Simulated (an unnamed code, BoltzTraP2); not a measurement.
# Band extrema and thermoelectric coefficients of CuRhO2, part 2 of 3

How do electrons and holes move in CuRhO2? Find the band edges, their curvature and the transport coefficients against doping.

unnamed code; DFT LDA, scalar-relativistic, plane waves, PAW.

So far, gap on the ground-state mesh (eV): step 2 (a first look on a coarse mesh) 0.699; step 3 (relaxing cell and atoms, k-mesh 9×9×9) 0.759.

The database entry behind the starting cell differs from later determinations by our own check (c about 0.4 % long), so it need not match the best structure at ambient conditions.

## 4. Relaxing the structure

Gaps and masses hang on the geometry, which is therefore relaxed at this level first.

input.yaml reads:

```yaml
crystal:
  lattice:
    - [1.5217356948, 0.8785745131, 5.5777349799]
    - [-1.5217356948, 0.8785745131, 5.5777349799]
    - [0.0, -1.7571490261, 5.5777349799]
  atoms:
    - { symbol: Cu, position: [1.0, 0.0, 0.0] }
    - { symbol: Rh, position: [0.5, 0.5, 0.5] }
    - { symbol: O, position: [0.1074826015, 0.1074826015, 0.1074826015] }
    - { symbol: O, position: [0.8925173985, 0.8925173985, 0.8925173985] }
kpoints:
  mp_grid: { grid: [12, 12, 12] }
hamiltonian:
  xc: lda
scf:
  occupations: { method: gaussian, width: 0.02 }
output:
  forces: true
  stress: true
  eigenvalues: true
  write_density: true
  write_potential: true
  elf: true
  volumetric_format: npy
relax:
  adjacent_minimum: "off"
  f_tol: 0.005
  max_steps: 80
  cell: { stress_tol: 0.05 }
```

On the command line:

```
> dft run input.yaml --threads 2 --pin off --max-ram 5120MiB --backend cpu --events-out ev --progress --plain --runs-dir out
```

Numbers of over 12 decimals in the logs are rounded to 6 here.

What it wrote:

```text
[...]
Crystal: 4 atoms, lattice volume = 44.743 Å³
Basis set: ecut = 420 eV, 865 PW (Γ), FFT grids on a1−a2, a2, −a2+a3
Bands: 29, of which v1, the nominal top of the filled ones, is band 24 counted from 1 (23 counted from 0)
Symmetry: 12 space group operations
[...]
k-points: 189 of 1728
[...]
SCF iter   1: F=—  HF=-13942.506952 eV  |F-HF|=—  |Δ(HF+E_count)|=         —  Δρ=1.96e-2  dr2=1.33e-1  ethr=1.77e-3  ⟨swp⟩=6.2  Hψ=21557  notcnv=0
[...]
SCF iter   8: F=-13942.469149 eV  HF=-13942.469149 eV  |F-HF|=5.80e-9  |Δ(HF+E_count)|=   1.58e-7  Δρ=9.35e-6  dr2=1.32e-8  ethr=2.08e-10  ⟨swp⟩=10.3  Hψ=38381  notcnv=0
SCF 1 converged in 8 iterations: F = -13942.469149 eV  dr2 = 1.32e-8
[...]
relax step   1: F+E_penalty+E_count = -13942.46914921 eV  Δ(F+E_penalty+E_count) = +0.000e0 eV  max|allowed force component| = 3.106e-3 eV/Å  Δτ_max = 0.0000 Å  P = -0.235 GPa  Ω = 44.743 Å³  (8 SCF iters, dr2 threshold 1.00e-7 eV, accepted)
Crystal: 4 atoms, lattice volume = 44.716 Å³
Basis set: ecut = 420 eV, 853 PW (Γ), FFT grids on a1−a2, a2, −a2+a3
[...]
SCF iter   5: F=-13942.469322 eV  HF=-13942.469322 eV  |F-HF|=1.93e-8  |Δ(HF+E_count)|=   9.08e-8  Δρ=1.75e-5  dr2=3.94e-8  ethr=7.67e-10  ⟨swp⟩=6.1  Hψ=33614  notcnv=0
SCF 2 converged in 5 iterations: F = -13942.469322 eV  dr2 = 3.94e-8
relax step   2: F+E_penalty+E_count = -13942.46932209 eV  Δ(F+E_penalty+E_count) = -1.729e-4 eV  max|allowed force component| = 3.902e-3 eV/Å  Δτ_max = 0.0004 Å  P = -0.072 GPa  Ω = 44.716 Å³  energy of the carried Pulay correction = +1.358e-4 eV  (5 SCF iters, dr2 threshold 3.68e-7 eV, accepted)
Crystal: 4 atoms, lattice volume = 44.707 Å³
[...]
SCF iter   4: F=-13942.469375 eV  HF=-13942.469375 eV  |F-HF|=3.44e-8  |Δ(HF+E_count)|=   2.39e-8  Δρ=1.82e-5  dr2=4.91e-8  ethr=1.53e-10  ⟨swp⟩=6.0  Hψ=33903  notcnv=0
SCF 3 converged in 4 iterations: F = -13942.469375 eV  dr2 = 4.91e-8
relax step   3: F+E_penalty+E_count = -13942.46937496 eV  Δ(F+E_penalty+E_count) = -5.287e-5 eV  max|allowed force component| = 2.663e-3 eV/Å  Δτ_max = 0.0002 Å  P = +0.001 GPa  Ω = 44.707 Å³  energy of the carried Pulay correction = +1.800e-4 eV  (4 SCF iters, dr2 threshold 7.34e-8 eV, accepted)
[...]
SCF iter   6: F=-13942.469191 eV  HF=-13942.469191 eV  |F-HF|=5.46e-12  |Δ(HF+E_count)|=    0.00e0  Δρ=1.84e-7  dr2=6.78e-12  ethr=1.00e-12  ⟨swp⟩=5.1  Hψ=23435  notcnv=0
SCF 4 converged in 6 iterations: F = -13942.469191 eV  dr2 = 6.78e-12
relax step   4: F+E_penalty+E_count = -13942.46919117 eV  Δ(F+E_penalty+E_count) = +1.838e-4 eV  max|allowed force component| = 2.597e-3 eV/Å  Δτ_max = 0.0000 Å  P = -0.004 GPa  Ω = 44.707 Å³  stress off target by 3.24e-2 GPa  SCF on the basis re-selected at this cell (its energy is not comparable with the rows above)  (6 SCF iters)
[...]
SCF converged after 6 iterations
Free energy (F): -13942.469191 eV
[...]
Internal energy: -13942.469191 eV  (E = F + TS)
E sigma→0 (E₀):  -13942.469191 eV
Fermi energy:    13.429069 eV
[...]
--- Forces (eV/Å), atoms counted from 1 ---
  atom   1  Cu     0.00000000     0.00000000    -0.00000000
  atom   2  Rh     0.00000000    -0.00000000    -0.00000000
  atom   3  O      0.00000000    -0.00000000    -0.00259736
  atom   4  O      0.00000000     0.00000000     0.00259736
  max |Σ_I F_I| component: 4.34e-19 eV/Å
--- Stress (GPa, compression-positive) ---
        0.010315      -0.000000      -0.000000
       -0.000000       0.010315      -0.000000
       -0.000000      -0.000000      -0.032433
  P = ⅓ Tr σ = -0.0039 GPa (-0.039 kbar)
--- Band table (eV; the first three rows and the last of 189) ---
  k-point 0: bands = [... 20 lower, 10.9543, 11.3720, 11.3720, 12.3166, 15.3573, 16.0579, 16.0579, 19.5205, ... 1 higher]
  k-point 1: bands = [... 20 lower, 10.9785, 11.4853, 11.5912, 12.3376, 15.4511, 15.8440, 15.9945, 19.8509, ... 1 higher]
  k-point 2: bands = [... 20 lower, 11.0670, 11.6893, 12.0382, 12.4091, 15.3197, 15.7583, 15.8365, 20.5917, ... 1 higher]
  k-point 188: bands = [... 20 lower, 11.2005, 11.8321, 11.8321, 12.8319, 15.7263, 15.7263, 16.4641, 18.0454, ... 1 higher]
--- Relaxed structure (3 steps of the walk, 3 accepted, 1 SCFs on fresh bases) ---
[...]
cell:  # Å, volume = 44.7069 Å³
    - [1.521728, 0.878570, 5.573265]
    - [-1.521728, 0.878570, 5.573265]
    - [0, -1.757141, 5.573265]
  atoms:
    - { symbol: Cu, position: [1.0, 0.0, -5.551115123125783e-17] }
    - { symbol: Rh, position: [0.500000, 0.500000, 0.500000] }
    - { symbol: O, position: [0.107517, 0.107517, 0.107517] }
    - { symbol: O, position: [0.892483, 0.892483, 0.892483] }
```

It took 8.5 s on 2 threads of AMD EPYC 9R45, shared host; peak memory 0.57 GiB; 17 s of CPU time.

Little changed from the start: no atom moved by 0.005 Å and no cell edge by 0.1 %.

This step gave:

- free energy: -13942.4692 eV
- pressure: -0.003934 GPa
- volume per atom: 11.18 Å³
- VBM k: 0.1667, -0.5, -0.1667
- CBM k: 0.08333, 0.4167, 0.4167
- gap on the ground-state mesh: 0.7554 eV
- direct gap on the ground-state mesh: 1.096 eV

Valence density in the ac plane of the conventional cell at fractional y = 0.000, with atoms of Cu and Rh and O within 0.2 Å of it. It is the smooth field of the valence electrons, not physical close to the nuclei.

Values in e/Å³, 24 rows by 14 columns, each cell a mean:
```
20 13  5  1  0  0  0  0  0  0  0  2  6 15
 2  2  1  1  0  0  0  0  0  0  0  1  1  2
 7  5  3  1  1  0  0  0  0  0  1  2  4  6
 2  1  1  1  1  1  1  1  1  1  1  1  1  1
 0  0  0  0  0  1  1  1  1  1  0  0  0  0
 0  0  0  0  0  0  0  1  0  0  0  0  0  0
 0  0  0  0  0  0  0  0  0  0  0  0  0  0
 0  0  0  0  0  0  0  0  0  0  0  0  0  0
 0  0  0  0  0  0  0  0  0  0  0  0  0  0
 0  0  0  0  0  0  0  0  0  0  0  0  0  0
 2  1  1  0  0  0  0  0  0  0  0  1  1  1
12  9  6  3  1  0  0  0  0  0  1  3  7 10
 9  7  4  2  1  0  0  0  0  0  1  3  5  8
 1  1  0  0  0  0  0  0  0  0  0  0  0  1
 0  0  0  0  0  0  0  0  0  0  0  0  0  0
 0  0  0  0  0  0  0  0  0  0  0  0  0  0
 0  0  0  0  0  0  0  0  0  0  0  0  0  0
 0  0  0  0  0  0  0  0  0  0  0  0  0  0
 0  0  0  0  0  0  1  1  1  0  0  0  0  0
 0  0  0  0  0  1  1  1  1  1  0  0  0  0
 3  2  1  1  1  1  1  1  1  1  1  1  2  2
 6  5  3  1  0  0  0  0  0  0  1  2  3  5
 2  1  1  0  0  0  0  0  0  0  0  1  1  1
35 22  8  2  0  0  0  0  0  0  1  3 10 25
```
Columns run along a (3.0 Å), rows up along c (16.7 Å), edges of the conventional cell, whose origin can differ from the input's. Atoms in or near the plane, at fractional coordinates: Cu at (0.00, 0.00), Rh at (0.00, 0.50), O at (0.00, 0.11), O at (0.00, 0.89).

Electrostatic potential energy in the ac plane of the conventional cell at fractional y = 0.000, with atoms of Cu and Rh and O within 0.2 Å of it. With pseudopotentials it is smooth inside the atoms' cores, unlike the true potential.

Ten even steps from '0' (-43 eV) to '9' (17 eV), each cell a mean:
```
11368999998531
56799999999875
01379999999631
67888776788887
99998877789999
99999999999999
99999999999999
99999888889999
99999988899999
99999999999999
66789999999876
00026899985100
00147899986310
88899999999988
99999999999999
99999888889999
99999988899999
99999999999999
99999999999999
99998766778999
45788877788865
01479999999631
56799999999876
00258999997410
```
Columns run along a (3.0 Å; values clipped at the 3rd and 97th percentile), rows up along c (16.7 Å), edges of the conventional cell, whose origin can differ from the input's. Atoms in or near the plane, at fractional coordinates: Cu at (0.00, 0.00), Rh at (0.00, 0.50), O at (0.00, 0.11), O at (0.00, 0.89).

ELF in the ac plane of the conventional cell at fractional y = 0.000, with atoms of Cu and Rh and O within 0.2 Å of it. It is the smooth field of the valence electrons, not physical close to the nuclei.

Ten even steps from '0' (0.02) to '9' (0.76), each cell a mean:
```
65322111112235
77653100013567
68995211136997
76642345422467
00112233322100
00012456532100
00001122211000
11112222222111
11111122211111
10011233321001
65322456532235
99863222224689
98753223223579
43212456542124
00001122211000
11112222221111
11111122211111
00001233321000
00012455542100
11112233321111
88753244323688
68995211136998
55432100012455
86422111122347
```
Columns run along a (3.0 Å), rows up along c (16.7 Å), edges of the conventional cell, whose origin can differ from the input's. Atoms in or near the plane, at fractional coordinates: Cu at (0.00, 0.00), Rh at (0.00, 0.50), O at (0.00, 0.11), O at (0.00, 0.89).

## 5. Tight relaxation

The runs that follow take small differences, which need a base closer to rest than an ordinary relaxation gives.

input.yaml reads:

```yaml
crystal:
  lattice:
    - [1.5217284481, 0.8785703292, 5.5732650299]
    - [-1.5217284481, 0.8785703292, 5.5732650299]
    - [0.0, -1.7571406583, 5.5732650299]
  atoms:
    - { symbol: Cu, position: [1.0, 0.0, 0.0] }
    - { symbol: Rh, position: [0.5, 0.5, 0.5] }
    - { symbol: O, position: [0.1075167692, 0.1075167692, 0.1075167692] }
    - { symbol: O, position: [0.8924832308, 0.8924832308, 0.8924832308] }
kpoints:
  mp_grid: { grid: [12, 12, 12] }
hamiltonian:
  xc: lda
scf:
  occupations: { method: fixed }
output:
  forces: true
  stress: true
  eigenvalues: true
relax:
  adjacent_minimum: "off"
  f_tol: 0.001
  max_steps: 60
  cell: { stress_tol: 0.01 }
```

What it wrote:

```text
[...]
Crystal: 4 atoms, lattice volume = 44.707 Å³
Basis set: ecut = 420 eV, 865 PW (Γ), FFT grids on a1−a3, a2−a3, a3
Bands: 29, of which v1, the nominal top of the filled ones, is band 24 counted from 1 (23 counted from 0)
Symmetry: 12 space group operations
[...]
k-points: 189 of 1728
[...]
--- Relaxed structure (4 steps of the walk, 4 accepted, 2 SCFs on fresh bases) ---
[...]
cell:  # Å, volume = 44.7073 Å³
    - [1.521787, 0.878604, 5.572888]
    - [-1.521787, 0.878604, 5.572888]
    - [0, -1.757209, 5.572888]
  atoms:
    - { symbol: Cu, position: [1.0, 0.0, 0.0] }
    - { symbol: Rh, position: [0.500000, 0.500000, 0.500000] }
    - { symbol: O, position: [0.107516, 0.107516, 0.107516] }
    - { symbol: O, position: [0.892484, 0.892484, 0.892484] }
[key lines of the parts left out:]
SCF converged after 8 iterations
Free energy (F): -13942.469192 eV
Fermi energy:    13.051014 eV
P = ⅓ Tr σ = -0.0019 GPa (-0.019 kbar)
```

It took 11 s on 2 threads; peak memory 0.56 GiB.

Little changed from the start: no atom moved by 0.005 Å and no cell edge by 0.1 %.

This step gave:

```yaml
pressure: -0.001892 GPa
direct_gap_on_the_ground_state_mesh: 1.097 eV
```

## 6. Band mesh and path

Transport needs the bands over the whole zone. They are solved at fixed density on 18×18×18 points, with empty bands.

input.yaml reads:

```yaml
crystal:
  lattice:
    - [1.5217873144, 0.8786043156, 5.5728879313]
    - [-1.5217873144, 0.8786043156, 5.5728879313]
    - [0.0, -1.7572086312, 5.5728879313]
  atoms:
    - { symbol: Cu, position: [1.0, 0.0, 0.0] }
    - { symbol: Rh, position: [0.5, 0.5, 0.5] }
    - { symbol: O, position: [0.1075155578, 0.1075155578, 0.1075155578] }
    - { symbol: O, position: [0.8924844422, 0.8924844422, 0.8924844422] }
kpoints:
  mp_grid: { grid: [12, 12, 12] }
  band_path:
    path:
      - [[0.0, 0.0, 0.0], [0.5, 0.5, 0.5], [0.81676286, 0.18323714, 0.5]]
      - [[0.5, -0.18323714, 0.18323714], [0.5, 0.0, 0.0], [0.0, 0.0, 0.0], [0.34161857, -0.34161857, 0.0]]
      - [[0.65838143, 0.0, 0.34161857], [0.5, 0.0, 0.5], [0.0, 0.0, 0.0]]
    npoints: 8
hamiltonian:
  xc: lda
scf:
  occupations: { method: gaussian, width: 0.01 }
  n_extra_bands: 10
output:
  eigenvalues: true
  boltztrap: { nscf_kmesh: [18, 18, 18] }
checkpoint:
  read: start.run
  write: ck
  compress: false
  write_wavefunctions: false
  write_every: 100000
```

What it wrote:

```text
[...]
Crystal: 4 atoms, lattice volume = 44.707 Å³
Basis set: ecut = 420 eV, 865 PW (Γ), FFT grids on a1−a3, a2−a3, a3
Bands: 34, of which v1, the nominal top of the filled ones, is band 24 counted from 1 (23 counted from 0)
Symmetry: 12 space group operations
[...]
k-points: 189 of 1728
[...]
Stability of the state it starts from, as read at its close in the unpolarized treatment: not read negative (Ritz values of 1 − χ₀K, real part plus size of imaginary part, from 1.0 to 1.0, by its mixing steps under the symmetry group of the SCF that read it)
[...]
SCF iter   2: F=-13942.469192 eV  HF=-13942.469192 eV  |F-HF|=2.42e-10  |Δ(HF+E_count)|=   1.90e-8  Δρ=7.88e-7  dr2=2.88e-10  ethr=1.00e-12  ⟨swp⟩=5.1  Hψ=23468  notcnv=0
SCF 1 converged in 2 iterations: F = -13942.469192 eV  dr2 = 2.88e-10
[...]
NSCF: frozen V_eff on 59 k-points
[...]
SCF converged after 2 iterations
Free energy (F): -13942.469192 eV
[...]
Internal energy: -13942.469192 eV  (E = F + TS)
E sigma→0 (E₀):  -13942.469192 eV
Fermi energy:    13.428717 eV
[...]
--- Band table (eV; the first three rows and the last of 189) ---
  k-point 0: bands = [... 20 lower, 10.9539, 11.3719, 11.3719, 12.3170, 15.3578, 16.0576, 16.0576, 19.5201, ... 6 higher]
  k-point 1: bands = [... 20 lower, 10.9782, 11.4851, 11.5910, 12.3380, 15.4516, 15.8438, 15.9942, 19.8505, ... 6 higher]
  k-point 2: bands = [... 20 lower, 11.0667, 11.6891, 12.0380, 12.4094, 15.3196, 15.7587, 15.8361, 20.5913, ... 6 higher]
  k-point 188: bands = [... 20 lower, 11.2003, 11.8322, 11.8322, 12.8316, 15.7258, 15.7258, 16.4652, 18.0454, ... 6 higher]
```

Elapsed: 5.7 s, on 2 threads; peak memory 0.69 GiB; 11 s of CPU time.

Electronic bands along the path, in eV, zero at the Fermi level of the run; v1 is the highest filled band, c1 the lowest empty one:

```tsv
point	v4	v3	v2	v1	c1	c2	c3	c4
Γ	-2.48	-2.06	-2.06	-1.11	1.93	2.63	2.63	6.09
halfway	-2.24	-1.91	-1.91	-0.76	2.26	2.47	2.47	5.56
T	-2.23	-1.60	-1.60	-0.60	2.30	2.30	3.04	4.62
halfway	-2.05	-1.38	-1.18	-0.74	0.92	1.84	3.67	7.12
H2	-1.76	-1.74	-0.86	-0.36	1.70	1.71	4.14	5.20
jump to H0	-1.76	-1.74	-0.86	-0.36	1.70	1.71	4.14	5.20
halfway	-1.82	-1.53	-0.80	-0.69	1.70	1.71	3.40	5.83
L	-1.87	-1.23	-1.06	-0.95	1.72	2.20	2.67	5.40
halfway	-2.23	-1.58	-1.03	-0.90	1.56	2.24	2.50	7.97
Γ	-2.48	-2.06	-2.06	-1.11	1.93	2.63	2.63	6.09
halfway	-2.13	-1.24	-0.97	-0.83	1.47	1.64	3.09	8.51
S0	-1.79	-1.73	-0.83	-0.36	1.65	1.71	4.42	4.94
jump to S2	-1.79	-1.73	-0.83	-0.36	1.65	1.71	4.42	4.94
halfway	-1.81	-1.36	-1.11	-0.44	1.62	2.07	3.06	5.97
F	-1.85	-1.22	-1.17	-0.60	1.53	2.42	2.52	6.28
halfway	-2.23	-1.34	-1.22	-0.80	0.89	2.38	3.20	7.28
Γ	-2.48	-2.06	-2.06	-1.11	1.93	2.63	2.63	6.09
```

The path shows an indirect gap of 0.84 eV (valence top between S2 and F, conduction bottom between F and Γ). The least direct gap is 1.20 eV.

## 7. Search between mesh points

An extremum need not lie on a mesh point. Small steps around each candidate give slope and curvature, and a Newton step moves towards the true extremum.

input.yaml, the sections that differ from step 6:

```yaml
kpoints:
  mp_grid: { grid: [12, 12, 12] }
output:
  eigenvalues: true
  eigenstates:
    kpoints:
      - [0.111111111, 0.444444444, 0.444444444]
      - [0.127346707, 0.428208849, 0.444444444]
      - [0.120484737, 0.45381807, 0.425697193]
      - [0.17056696, 0.503900293, 0.503900293]
      - [0.129219565, 0.439592299, 0.431188136]
      - [0.115963257, 0.42633599, 0.457700753]
      - [0.164633045, 0.475005778, 0.486486078]
      - [0.080549777, 0.390922511, 0.402402811]
      [... 49 more points cut here ...]
# crystal, hamiltonian, scf, checkpoint: as in step 6
```

What it wrote:

```text
[...]
Crystal: 4 atoms, lattice volume = 44.707 Å³
Basis set: ecut = 420 eV, 865 PW (Γ), FFT grids on a1−a3, a2−a3, a3
Bands: 34, of which v1, the nominal top of the filled ones, is band 24 counted from 1 (23 counted from 0)
Symmetry: 12 space group operations
[...]
k-points: 189 of 1728
[...]
SCF iter   2: F=-13942.469192 eV  HF=-13942.469192 eV  |F-HF|=2.42e-10  |Δ(HF+E_count)|=   1.90e-8  Δρ=7.88e-7  dr2=2.88e-10  ethr=1.00e-12  ⟨swp⟩=5.1  Hψ=23468  notcnv=0
SCF 1 converged in 2 iterations: F = -13942.469192 eV  dr2 = 2.88e-10
[...]
SCF converged after 2 iterations
Free energy (F): -13942.469192 eV
[...]
Internal energy: -13942.469192 eV  (E = F + TS)
E sigma→0 (E₀):  -13942.469192 eV
Fermi energy:    13.428717 eV
[...]
--- Band table (eV; the first three rows and the last of 189) ---
  k-point 0: bands = [... 20 lower, 10.9539, 11.3719, 11.3719, 12.3170, 15.3578, 16.0576, 16.0576, 19.5201, ... 6 higher]
  k-point 1: bands = [... 20 lower, 10.9782, 11.4851, 11.5910, 12.3380, 15.4516, 15.8438, 15.9942, 19.8505, ... 6 higher]
  k-point 2: bands = [... 20 lower, 11.0667, 11.6891, 12.0380, 12.4094, 15.3196, 15.7587, 15.8361, 20.5913, ... 6 higher]
  k-point 188: bands = [... 20 lower, 11.2003, 11.8322, 11.8322, 12.8316, 15.7258, 15.7258, 16.4652, 18.0454, ... 6 higher]
```

Run time: 1.9 s. Hardware: 2 threads; peak memory 0.54 GiB.

## 8. Search between mesh points

input.yaml, the sections that differ from step 7:

```yaml
output:
  eigenvalues: true
  eigenstates:
    kpoints:
      - [0.094147765, 0.419745338, 0.419745338]
      - [0.09955963, 0.414333473, 0.419745338]
      - [0.097272307, 0.42286988, 0.413496255]
      - [0.113966381, 0.439563955, 0.439563955]
      - [0.100183917, 0.418127956, 0.415326569]
      - [0.095765147, 0.413709187, 0.424164108]
      - [0.11198841, 0.42993245, 0.433759216]
      - [0.083960654, 0.401904694, 0.40573146]
      [... 49 more points cut here ...]
# crystal, kpoints, hamiltonian, scf, checkpoint: as in step 7
```

What it wrote:

```text
[...]
Crystal: 4 atoms, lattice volume = 44.707 Å³
Basis set: ecut = 420 eV, 865 PW (Γ), FFT grids on a1−a3, a2−a3, a3
Bands: 34, of which v1, the nominal top of the filled ones, is band 24 counted from 1 (23 counted from 0)
Symmetry: 12 space group operations
[...]
k-points: 189 of 1728
[...]
--- Band table (eV; the first three rows and the last of 189) ---
  k-point 0: bands = [... 20 lower, 10.9539, 11.3719, 11.3719, 12.3170, 15.3578, 16.0576, 16.0576, 19.5201, ... 6 higher]
  k-point 1: bands = [... 20 lower, 10.9782, 11.4851, 11.5910, 12.3380, 15.4516, 15.8438, 15.9942, 19.8505, ... 6 higher]
  k-point 2: bands = [... 20 lower, 11.0667, 11.6891, 12.0380, 12.4094, 15.3196, 15.7587, 15.8361, 20.5913, ... 6 higher]
  k-point 188: bands = [... 20 lower, 11.2003, 11.8322, 11.8322, 12.8316, 15.7258, 15.7258, 16.4652, 18.0454, ... 6 higher]
[key lines of the parts left out:]
SCF converged after 2 iterations
Free energy (F): -13942.469192 eV
Fermi energy:    13.428717 eV
```

The job ended after 1.9 s (2 threads; peak memory 0.54 GiB).

(Continued in part 3 of 3.)

[Launcher and loader lines and one remark on files are left out of these logs.]

[Logs are printed without paths, hosts, clocks, repeated set-up lines and the standing remarks that a program may print on its own settings, such as how far it seeks lower states.]

[Hosts, paths, dates, database ids (printed as entryN), source tags and the programs' standing remarks are cut or masked in the printed files.]
